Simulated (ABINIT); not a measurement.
NbInO4 (P2/c), treated twice.

The structure is monoclinic, space group P2/c (No. 13). Conventional cell: a = 4.835 Å, b = 5.771 Å, c = 5.144 Å, α = 90.00°, β = 91.13°, γ = 90.00°. Nb has 6 O at 1.88 to 2.15 Å nearest. In has 6 O at 2.10 to 2.23 Å nearest. Nearest to O lie 1 Nb at 1.88 Å and 2 In at 2.15 to 2.23 Å. O has 2 Nb at 1.98 to 2.15 Å and 1 In at 2.10 Å nearest. Farther neighbours and most contacts between anions are not listed.

```xyz
12
Lattice="4.8355 0.0000 0.0000 0.0000 5.7709 0.0000 -0.1014 0.0000 5.1430" Properties=species:S:1:pos:R:3 pbc="T T T"
Nb   -0.0254    1.0266    1.2857
Nb   -0.0761    4.7443    3.8572
In    2.3924    3.9386    1.2857
In    2.3417    1.8323    3.8572
O     1.1658    3.5664    4.6338
O     3.5175    3.5664    3.0807
O     3.5682    2.2045    0.5092
O     1.2166    2.2045    2.0623
O     1.0049    5.1823    2.2526
O     3.7799    5.1823    0.3189
O     3.7292    0.5886    2.8904
O     0.9541    0.5886    4.8241
```

The cell and positions come from the Crystallography Open Database and are kept as given unless a step says otherwise.

The first (ABINIT, G0W0 on LDA, norm-conserving files, 2×2×2 mesh, 190 bands, screening to 106.1 eV, Godby-Needs plasmon pole) moved the gap on the mesh from 3.32 eV to 5.10 eV.

What gap does the second give (ABINIT, evGW on LDA, norm-conserving files, 2×2×2 mesh, 190 bands, screening to 106.1 eV, Godby-Needs plasmon pole, carried to self-consistency)?

5.73 eV, that is +0.63 eV from the first. Updating W too weakens the screening and widens the gap further.

A denser mesh or path gives a starting gap of 3.25 eV: the GW mesh misses a band edge, so its gaps are not the fundamental one.

The 2×2×2 mesh is coarse for this cell, which bears on the long-range parts of exchange and screening.

Measured cost of this study's runs, whether or not they are used above (ABINIT, LDA, NbInO4, 12 atoms, cutoff 42 Ha), on shared hosts:

| run | k-mesh | bands | screening cutoff | frequencies | hardware | runs | wall time |
| --- | --- | --- | --- | --- | --- | --- | --- |
| SCF | 4×4×4 | – | – | – | 16 MPI ranks of Arm Neoverse N1 | 1 | 4.6 min |
| states at fixed density | 2×2×2 | 208 | – | – | 8 MPI ranks × 2 threads of Arm Neoverse N1 | 1 | 3.4 min |
| screening | 2×2×2 | 190 | 3.9 Ha | plasmon pole | 16 MPI ranks of Arm Neoverse N1 | 1 | 4.9 min |
| G0W0 self-energy | 2×2×2 | 190 | 3.9 Ha | plasmon pole | 16 MPI ranks of Arm Neoverse N1 | 1 | 30 s |
| screening, one cycle | 2×2×2 | 190 | 3.9 Ha | plasmon pole | 16 MPI ranks of Arm Neoverse N1 | 6 | 2.1 to 3.1 min each |
| evGW self-energy, one cycle | 2×2×2 | 190 | 3.9 Ha | plasmon pole | 16 MPI ranks of Arm Neoverse N1 | 3 | 7.6 to 7.8 min each |

Each time is that of one step. Some steps read the files of earlier runs, which need not all be listed here.

[Paths, hosts, dates, memory and timing lines, banners, echoed tables and standing remarks are left out of the program output.]

[Logs are printed without paths, hosts, clocks, repeated set-up lines and the standing remarks that a program may print on its own settings, such as how far it seeks lower states.]

[Runs of the session that timed out or met a known fault of the program may be left out.]

[Hosts, paths, dates, database ids (printed as entryN), source tags and the programs' standing remarks are cut or masked in the printed files.]

[G0W0 gaps are taken among the corrected bands and points alone; a level outside them can change the order at an edge.]

[Where the unnamed code stands beside ABINIT at settings called matched, ABINIT's density can come from a denser mesh and the files from another edition; pairs whose starting gaps differed by over 0.03 eV were left out, so agreement reads better than it is.]
